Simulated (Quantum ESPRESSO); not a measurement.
# Monolayer H-MoS2: surface electronic structure, part 2 of 3

How far below the vacuum do the levels of monolayer H-MoS2 lie, and where along the normal do they sit?

From the literature, measured:
- Band energy, valence band maximum at K above that at Gamma: 0.16 eV (scanning tunnelling spectroscopy; monolayer grown on HOPG; 77 K; Difference of STS thresholds assigned to K and Gamma; monolayer on graphite). “Determination of band alignment in the single-layer MoS2/WSe2 heterojunction”, 2015, pmc:4518320.
- Spin–orbit splitting, valence band splitting at K: 144 meV (ARPES, EDC fit, hv=31 eV; MBE-grown epitaxial monolayer islands on graphene/Ir(111); 20 K; From a fit to the energy distribution curve at K; supported on graphene/Ir(111)). “Narrow photoluminescence peak of epitaxial MoS2 on graphene/Ir(111)”, 2018, arxiv:1809.01886.
- Band energy, apparent valence band maximum below Fermi level: 0.29 eV (valence band photoemission, 60 eV, leading-edge extrapolation; CVD monolayer transferred onto Cu(111) foil, as prepared; 300 K; Apparent valence band maximum from a least-squares edge fit; depends on doping and the Cu substrate). “Unraveling High‐Yield Phase‐Transition Dynamics in Transition Metal Dichalcogenides on Metallic Substrates”, 2019, pmc:6446595.

Quantum ESPRESSO 7.5; DFT, PBE, plane waves, ultrasoft GBRV pseudopotentials, scalar-relativistic (the session's first sound run).

So far. Step 2 (The crystal that the slab is cut from: self-consistent …): At this level the gap is 0.96 eV on the k-mesh of the self-consistent run, which can miss the band edges.

### Step 8. Projected DOS and spectra

The input, projwfc.in:

```
&projwfc
  prefix = 'pes'
  outdir = './tmp'
  filpdos = 'pes'
  ngauss = 0
  degauss = 0.00882
  DeltaE = 0.05
  Emin = -29.75
  Emax = 12.25
/
```

Command:

```console
OMP_NUM_THREADS=1 mpirun -n 8 projwfc.x -in projwfc.in > projwfc.out
```

Run time: 1.2 s. Hardware: 8 MPI ranks of Arm Neoverse N1, shared host; 8.7 s of CPU time.

This step gave:

| Property | Result |
| --- | --- |
| gap from the DOS mesh | 1.782 eV |
| share of occupied states in no projected shell | 0.0077 of the occupied states in the window |

The DOS has structure finer than the step of the table below, so its rows give means over 1 eV, whole bins alone (the curve runs from -15.9 to 6.16 eV). Peaks (eV: height): total -12.1: 5.04, -3.8: 4.94, -3.2: 5.28, 2.7: 5; S 3p -5.0: 2.64, -3.8: 2.87, -3.2: 3.12, -1.7: 2.66; Mo 4d -3.2: 1.72, -0.7: 1.95, 2.3: 3.15, 2.7: 3.01; S 3s -12.1: 3.77; Mo 5p -12.5: 0.674, -12.2: 0.662, -3.8: 0.214, -3.2: 0.250.

The DOS by E, zero at the valence-band maximum; means over each step; values in states/eV/cell:

```
E (eV)   total     S 3p    Mo 4d     S 3s    Mo 5p    Mo 5s
   -15  1.5e-5        0        0   8.7e-6        0   6.4e-6
   -14   0.342  0.00660  0.00315    0.185   0.0524   0.0941
   -13    1.24   0.0211   0.0473    0.750    0.331   0.0864
   -12    2.42   0.0303    0.285     1.79    0.290   0.0282
   -11       0        0        0        0        0        0
   -10       0        0        0        0        0        0
    -9       0        0        0        0        0        0
    -8       0        0        0        0        0        0
    -7       0        0        0        0        0        0
    -6   0.492    0.299    0.112   0.0115   0.0267   0.0382
    -5    2.47     1.50    0.746   0.0465   0.0892   0.0728
    -4    2.35     1.36    0.616    0.173   0.0951   0.0795
    -3    2.58     1.47    0.929   0.0401    0.102   0.0150
    -2    2.83     1.82    0.801   0.0704    0.107   0.0125
    -1    2.47     1.40    0.908   0.0391   0.0794  0.00791
     0   0.807    0.232    0.531  0.00663   0.0217  0.00459
     1  1.2e-4   1.5e-5   9.6e-5        0        0   6.4e-6
     2    2.29    0.713     1.46   0.0182   0.0120   0.0183
     3    3.42     1.16     1.97   0.0922   0.0416   0.0186
     4    1.79    0.785    0.840   0.0635   0.0138   1.5e-4
     5   0.749    0.189    0.258   0.0435  0.00762  0.00239
```

Sums over each group's atoms; a table of it gives point samples, which can step over narrow peaks. The DOS of the group by E, zero at the valence-band maximum; values in states/eV:

```
E (eV)  layer 2: Mo 4d  layer 3: S 3p  layer 1: S 3p  layer 1: S 3s  layer 3: S 3s  layer 2: Mo 5p  layer 2: Mo 5s
   -15               0              0              0              0              0               0               0
   -14         0.00273        0.00396        0.00396          0.123          0.123          0.0524           0.143
   -13          0.0269        0.00930        0.00930          0.283          0.283           0.272          0.0887
   -12           0.475         0.0182         0.0182           1.33           1.33           0.277          0.0209
   -11               0              0              0              0              0               0               0
   -10               0              0              0              0              0               0               0
    -9               0              0              0              0              0               0               0
    -8               0              0              0              0              0               0               0
    -7               0              0              0              0              0               0               0
    -6          0.0284         0.0512         0.0512        0.00135        0.00135          0.0119          0.0154
    -5            1.05           1.01           1.01         0.0283         0.0283           0.113          0.0774
    -4           0.866          0.936          0.936          0.126          0.126           0.131          0.0999
    -3            1.11          0.911          0.911         0.0177         0.0177           0.129          0.0119
    -2           0.881          0.912          0.912         0.0414         0.0414          0.0728         0.00639
    -1           0.780          0.799          0.799         0.0153         0.0153          0.0697         0.00584
     0           0.402         0.0779         0.0778        0.00198        0.00198          0.0103         0.00233
     1               0              0              0              0              0               0               0
     2            1.46          0.392          0.392        0.00940        0.00937         0.00944          0.0262
     3            2.02          0.574          0.574         0.0486         0.0487          0.0449          0.0195
     4           0.769          0.375          0.375         0.0281         0.0281          0.0158               0
     5           0.212         0.0675         0.0674         0.0194         0.0194         0.00179         0.00376
     6          0.0148        0.00907        0.00906         0.0163         0.0163          0.0512          0.0430
```

This run's widths, added to any smearing of the DOS itself: Gaussian 0.15 eV, Lorentzian 0.05 eV plus 0.05 an eV of depth. Table of intensity by binding energy, zero at the valence-band maximum; values in % of the maximum within 13 eV:

```
binding energy (eV)  21.2 eV  100 eV  1486.7 eV  5950 eV  8047.8 eV
               -1.0    0.983   0.952       1.04    0.435      0.366
               -0.5     1.82    1.50       1.81    0.698      0.569
                0.0     24.6    10.5       21.6     6.95       5.22
                0.5     86.5    39.9       76.5     24.8       18.8
                1.0     61.8    72.0       60.0     20.2       15.6
                1.5     52.4    81.0       55.0     20.3       16.3
                2.0     70.3    81.3       70.2     25.3       20.2
                2.5     51.1    46.1       48.3     16.5       12.8
                3.0     74.7    74.0       71.6     24.5       19.1
                3.5     54.5    63.3       58.2     24.5       20.8
                4.0     60.3    75.8       68.2     31.2       27.2
                4.5     30.6    37.1       31.6     12.2       10.1
                5.0     63.4    70.2       62.8     23.2       18.9
                5.5     42.6    49.3       43.4     17.4       14.7
                6.0     9.88    12.7       10.7     4.69       4.10
                6.5     2.98    3.85       3.56     1.74       1.55
                7.0     1.59    2.23       2.23     1.26       1.16
                7.5     1.02    1.65       1.79     1.16       1.10
                8.0    0.727    1.41       1.66     1.23       1.18
                8.5    0.549    1.36       1.74     1.42       1.38
                9.0    0.432    1.46       2.00     1.75       1.73
                9.5    0.349    1.74       2.52     2.33       2.31
               10.0    0.289    2.32       3.50     3.35       3.33
               10.5    0.244    3.53       5.50     5.38       5.37
               11.0    0.209    6.56       10.4     10.3       10.3
               11.5        -    17.3       28.0     27.8       27.7
               12.0        -    54.0       87.6     86.9       86.9
               12.5        -    51.9       82.8     84.1       84.3
               13.0        -    27.5       43.1     45.1       45.5
               13.5        -    15.5       24.1     26.0       26.4
               14.0        -    9.51       14.8     16.3       16.7
               14.5        -    4.44       6.90     7.49       7.65
               15.0        -    2.34       3.62     3.82       3.88
               15.5        -    1.51       2.33     2.41       2.44
```

Maxima picked by a test of local sharpness, so broad peaks and shoulders can be missing; peaks within 0.45 eV of a curve's cut are left out. Valence peaks, by row:

```
photon energy (eV)  binding energy (eV)  height (% of the maximum within 13 eV)  main shell  its share (%)
              21.2                5.116                                   68.03       Mo 4d          70.59
              21.2                3.866                                   69.57       Mo 4d          66.93
              21.2                3.166                                   91.27       Mo 4d          72.15
              21.2                1.916                                   73.99       Mo 4d          66.03
              21.2               0.7656                                     100       Mo 4d          87.32
               100                12.22                                      62        S 3s          94.69
               100                5.066                                   74.04        S 3p          89.31
               100                3.866                                    91.1        S 3p          83.25
               100                3.216                                   94.63        S 3p          88.65
               100                1.716                                     100        S 3p          91.32
               100                1.016                                   74.14        S 3p          92.34
              1487                12.22                                     100        S 3s           86.8
              1487                5.116                                   67.27       Mo 4d          59.09
              1487                3.866                                   80.83       Mo 4d          47.67
              1487                3.166                                   88.91       Mo 4d          61.28
              1487                1.866                                    75.2       Mo 4d          51.97
              1487               0.7656                                   89.68       Mo 4d          80.54
              5950                12.22                                     100        S 3s          93.96
              5950                5.116                                   25.01       Mo 4d          47.69
              5950                3.816                                   38.49        S 3s          38.95
              5950                3.216                                   31.76       Mo 4d             51
              5950                1.866                                   27.62       Mo 4d          42.47
              5950               0.7656                                   29.48       Mo 4d          73.52
              8048                12.22                                     100        S 3s          94.73
              8048                5.116                                    20.4       Mo 4d          42.13
              8048                3.816                                   34.09        S 3s          44.35
              8048                3.216                                   25.23       Mo 4d          46.24
              8048                1.816                                    22.2       Mo 4d          36.83
              8048               0.7656                                   22.41       Mo 4d          69.67
```

The intensity has structure finer than the step of the table below, so its rows give means over 1 eV, whole bins alone (the curve runs from -15.9 to 1.46 eV). Peaks (eV: height): S K-beta -3.3: 90.0, -1.7: 99.9; S K-beta, E along x -5.0: 76.3, -3.1: 91.6; S K-beta, E along y -5.0: 76.3, -3.1: 91.6; S K-beta, E along z -3.7: 108, -1.6: 131; S L2,3 -12.2: 100.0, -3.8: 13.6.

Shapes are the site's partial DOS without matrix elements, which overweights lines from ligand s bands. Intensity against emission energy less the core level's binding energy, zero at the valence-band maximum; means over each step; values in % of the unpolarised maximum:

```
emission energy less the core level's binding energy (eV)  S K-beta  S K-beta, E along x  S K-beta, E along y  S K-beta, E along z  S L2,3  Mo L-beta2
                                                      -15     0.603                0.568                0.568                0.673    4.51        3.87
                                                      -14     0.999                0.920                0.920                 1.16    16.7        6.56
                                                      -13      1.65                 1.52                 1.52                 1.91    53.4        11.9
                                                      -12      1.85                 1.67                 1.67                 2.22    78.4        14.9
                                                      -11      1.41                 1.35                 1.35                 1.53    15.0        10.8
                                                      -10      1.60                 1.59                 1.59                 1.60    3.87        8.17
                                                       -9      2.25                 2.29                 2.29                 2.17    1.84        8.67
                                                       -8      3.69                 3.83                 3.83                 3.42    1.11        11.9
                                                       -7      8.05                 8.63                 8.63                 6.89   0.834        20.5
                                                       -6      31.0                 34.3                 34.3                 24.3    1.57        41.8
                                                       -5      66.2                 71.6                 71.6                 55.3    3.50        68.5
                                                       -4      78.0                 70.6                 70.6                 92.8    9.80        86.2
                                                       -3      84.4                 86.4                 86.4                 80.5    4.39        98.9
                                                       -2      91.6                 82.6                 82.6                  110    4.53        97.9
                                                       -1      75.9                 63.0                 63.0                  102    3.01        96.2
                                                        0      25.6                 21.6                 21.6                 33.5   0.798        69.5
```

Window up to 6.2 eV. Shell moments, by row:

```
element  shell  occupied states an atom  centre of occupied part (eV)  rms width of occupied part (eV)  centre up to the window's top (eV)  rms width up to the window's top (eV)
      S     3s                    1.555                        -11.32                            3.102                              -10.25                                  4.891
      S     3p                    4.069                         -3.07                            1.737                              -1.443                                  3.158
     Mo     5s                   0.4391                        -8.562                            4.646                              -7.115                                  5.928
     Mo     5p                    1.194                        -8.465                            4.883                              -7.447                                  5.807
     Mo     4d                    4.979                        -3.272                            2.911                              -0.275                                  3.818
```

The spectra weight each projected shell by its atomic cross section (Dirac–Hartree–Slater) and angular factor, for unpolarised light with the analyser at 54.7° from the beam. Broadening, on top of any smearing of the DOS itself: a Gaussian of 0.15 eV and a Lorentzian of 0.05 eV plus 0.05 times the binding energy (full widths). Each atom is damped by exp[−depth/(λ cos θ)], θ = 0° from the normal, λ from the universal curve. Curves are cut 10 eV under the photon energy, above any shell that the free atom's threshold puts out of reach, or at the lower edge of the window: 11.1 eV at 21.2 eV, 16 eV at 100 eV, 16 eV at 1486.7 eV, 16 eV at 5950 eV and 16 eV at 8047.8 eV. Dipole terms alone, which is rough above 3 keV; no background, satellites or final-state effects.

How the area divides among the shells (%):

```
shell  21.2 eV  100 eV  1486.7 eV  5950 eV  8047.8 eV
 S 3s      0.0    23.8       32.1     59.9       65.7
 S 3p     27.4    68.9       21.9     11.8        9.7
Mo 5s      0.0     0.4        1.0      3.7        4.7
Mo 5p      0.1     0.2        0.9      1.9        2.0
Mo 4d     72.5     6.6       44.0     22.8       17.8
```

Cross sections used, in Mb an electron:

```
shell  21.2 eV  100 eV  1486.7 eV  5950 eV  8047.8 eV
 S 3s        -    0.12     9.8e-4   3.4e-5     1.5e-5
 S 3p      1.1    0.13     2.5e-4   2.5e-6     8.4e-7
Mo 5s    0.022   0.014     2.2e-4   1.5e-5     7.6e-6
Mo 5p    0.086  0.0028     7.5e-5   2.8e-6     1.2e-6
Mo 4d      5.0   0.021     8.4e-4   8.0e-6     2.5e-6
```

(Continued in part 3 of 3.)

[Logs are printed without paths, hosts, clocks, repeated set-up lines and the standing remarks that a program may print on its own settings, such as how far it seeks lower states.]

[Hosts, paths, dates, database ids (printed as entryN), source tags and the programs' standing remarks are cut or masked in the printed files.]

[Maps of the electrostatic potential energy from the unnamed code leave out the sawtooth potential of an applied field or a dipole correction, so their vacuum need not be flat; work functions include it.]
